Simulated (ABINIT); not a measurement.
In doubt: a PseudoDojo file used here is known to give poor structures and forces, which bears on pressures, cells, forces and phonons.

Two runs on CuCl (R3m).

```xyz
2
Lattice="1.9172 1.1069 3.0686 -1.9172 1.1069 3.0686 0.0000 -2.2137 3.0686" Properties=species:S:1:pos:R:3 pbc="T T T"
Cu    0.0000    0.0000    9.0887
Cl    0.0000    0.0000    2.2619
```

The cell and positions are those that the Materials Project relaxed with its own functionals (PBE, PBE+U or r2SCAN), kept fixed. This is not the form that CuCl usually takes at ambient conditions.

The first (ABINIT, G0W0 on LDA, norm-conserving files, 4×4×4 mesh, 49 bands, screening to 106.1 eV, Godby-Needs plasmon pole) moved the gap on the mesh from 0.40 eV to 1.54 eV.

Q: What gap does the second give (ABINIT, evGW0 on LDA, norm-conserving files, 4×4×4 mesh, 49 bands, screening to 106.1 eV, Godby-Needs plasmon pole, carried to self-consistency)?

1.78 eV, that is +0.24 eV from the first. Updating the levels in G widens the gap a little.

The 4×4×4 mesh is coarse for this cell, which bears on the long-range parts of exchange and screening.

A d shell, filled or nearly so, lies near the gap. One-shot GW converges very slowly in bands there, not always from below, and on a semilocal start the gap tends to come out low; starts rich in exact exchange can overshoot instead.

Wall times in the study that this comes from, which may hold more runs than are used here (ABINIT, LDA, CuCl, 2 atoms, cutoff 38 Ha), all on 8 MPI ranks of Arm Neoverse N1, shared host:

| run | k-mesh | bands | screening cutoff | frequencies | runs | wall time |
| --- | --- | --- | --- | --- | --- | --- |
| SCF | 6×6×6 | – | – | – | 1 | 21 s |
| states at fixed density | 4×4×4 | 53 | – | – | 1 | 18 s |
| screening | 4×4×4 | 49 | 3.9 Ha | plasmon pole | 1 | 43 s |
| G0W0 self-energy | 4×4×4 | 49 | 3.9 Ha | plasmon pole | 1 | 4.6 s |
| evGW0 self-energy, one cycle | 4×4×4 | 49 | 3.9 Ha | plasmon pole | 3 | 77 to 79 s each |

Each time is that of one step. Some steps read the files of earlier runs, which need not all be listed here.

[Paths, hosts, dates, memory and timing lines, banners, echoed tables and standing remarks are left out of the program output.]

[Logs are printed without paths, hosts, clocks, repeated set-up lines and the standing remarks that a program may print on its own settings, such as how far it seeks lower states.]

[Runs of the session that timed out or met a known fault of the program may be left out.]

[Hosts, paths, dates, database ids (printed as entryN), source tags and the programs' standing remarks are cut or masked in the printed files.]

[G0W0 gaps are taken among the corrected bands and points alone; a level outside them can change the order at an edge.]

[Where the unnamed code stands beside ABINIT at settings called matched, ABINIT's density can come from a denser mesh and the files from another edition; pairs whose starting gaps differed by over 0.03 eV were left out, so agreement reads better than it is.]
